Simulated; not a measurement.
All by the program, r2SCAN, independent particles, without spin-orbit coupling, without spin polarisation; meshes and broadenings differ.

Order these by Drude plasma energy along the first axis, lowest first.
A. GeSb2Te4 (R-3m), 30.5 Å³ an atom
B. Ta (Im-3m), 18.0 Å³ an atom
C. AlRu (Pm-3m), 13.4 Å³ an atom
D. TaSi2 (P6_222), 14.4 Å³ an atom

A (2.56 eV), D (3.40 eV), C (7.95 eV), B (8.86 eV).

For reference: Ta, a metal, with a Drude term, main peak of the conductivity above 1 eV at 5.67 eV; TaSi2, a metal, with a Drude term, main peak of the conductivity above 1 eV at 5.73 eV; GeSb2Te4, a metal, with a Drude term, main peak of the conductivity above 1 eV at 7.31 eV; AlRu, a metal, with a Drude term, main peak of the conductivity above 1 eV at 9.46 eV.

Measured cost of this study's runs, whether or not they are used above, on shared hosts:

| run | level | formula | atoms | k-mesh | cutoff | dense mesh | hardware | wall time |
| --- | --- | --- | --- | --- | --- | --- | --- | --- |
| SCF and bands | PBE | Ta | 1 | 9×9×9 | 420 eV | – | 4 threads of Arm Neoverse V2 | 0.47 s |
| SCF and optical response | r2SCAN | Ta | 1 | 12×12×12 | 500 eV | 14×14×14 | 4 threads of Arm Neoverse V2 | 7.8 s |
| SCF and bands | PBE | TaSi2 | 9 | 6×6×4 | 420 eV | – | 4 threads of AMD EPYC 7R43 (Zen 3) | 13 s |
| SCF and optical response | r2SCAN | TaSi2 | 9 | 6×6×4 | 500 eV | 6×6×3 | 4 threads of AMD EPYC 7R43 (Zen 3) | 4.8 min |
| SCF and bands | PBE | GeSb2Te4 | 7 | 6×6×6 | 420 eV | – | 4 threads of Arm Neoverse V1 | 19 s |
| SCF and optical response | r2SCAN | GeSb2Te4 | 7 | 6×6×6 | 500 eV | 6×6×6 | 4 threads of Arm Neoverse V1 | 26 min |
| SCF and bands | PBE | AlRu | 2 | 8×8×8 | 420 eV | – | 4 threads of Intel Xeon 6975P-C (Granite Rapids) | 0.42 s |
| SCF and optical response | r2SCAN | AlRu | 2 | 10×10×10 | 500 eV | 12×12×12 | 4 threads of Intel Xeon 6975P-C (Granite Rapids) | 9.5 s |
